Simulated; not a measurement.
Entries from a set of simulations; values are calculated unless marked as measured.

```cif
data_mg2ge
_symmetry_space_group_name_H-M 'Fm-3m'
_symmetry_Int_Tables_number 225
_cell_length_a 6.3639
_cell_length_b 6.3639
_cell_length_c 6.3639
_cell_angle_alpha 90.000
_cell_angle_beta 90.000
_cell_angle_gamma 90.000
_cell_volume 257.73
loop_
_atom_site_label
_atom_site_type_symbol
_atom_site_symmetry_multiplicity
_atom_site_Wyckoff_symbol
_atom_site_fract_x
_atom_site_fract_y
_atom_site_fract_z
_atom_site_occupancy
Mg1 Mg 8 c 0.25000 0.75000 0.75000 1
Ge1 Ge 4 a 0.00000 0.00000 0.00000 1
_calc_subject 'Mg2Ge (Fm-3m): relaxing the cell for a phonon run'
_calc_method 'DFT PBEsol, scalar-relativistic, plane waves, PAW; PAW set soft_1'
_calc_program 'unnamed code'
_calc_settings_of_one_run 'cutoff 420 eV, 12×12×12 k-mesh, Gaussian occupations, smearing width 0.01 eV, PAW set soft 1'
_calc_cost '3 runs, 7.8 s in all on 4 threads of Arm Neoverse V2, shared host (the runs of this entry)'
_calc_notes 'The database entry behind the starting cell differs from later determinations by our own check (0.1 to 0.3 % short, probably kX units). The PAW files were made for PBE and serve the other functionals too.'
_calc_space_group_after_relaxation_within_0p01_a 'Fm-3m'
_calc_lattice_constant_a '6.364 Å'
_calc_lattice_constant_b '6.364 Å'
_calc_lattice_constant_c '6.364 Å'
_calc_volume_per_atom '21.5 Å³'
_calc_gap_on_the_k_mesh '0.0826 eV'
```

[Logs are printed without paths, hosts, clocks, repeated set-up lines and the standing remarks that a program may print on its own settings, such as how far it seeks lower states.]

[Hosts, paths, dates, database ids (printed as entryN), source tags and the programs' standing remarks are cut or masked in the printed files.]
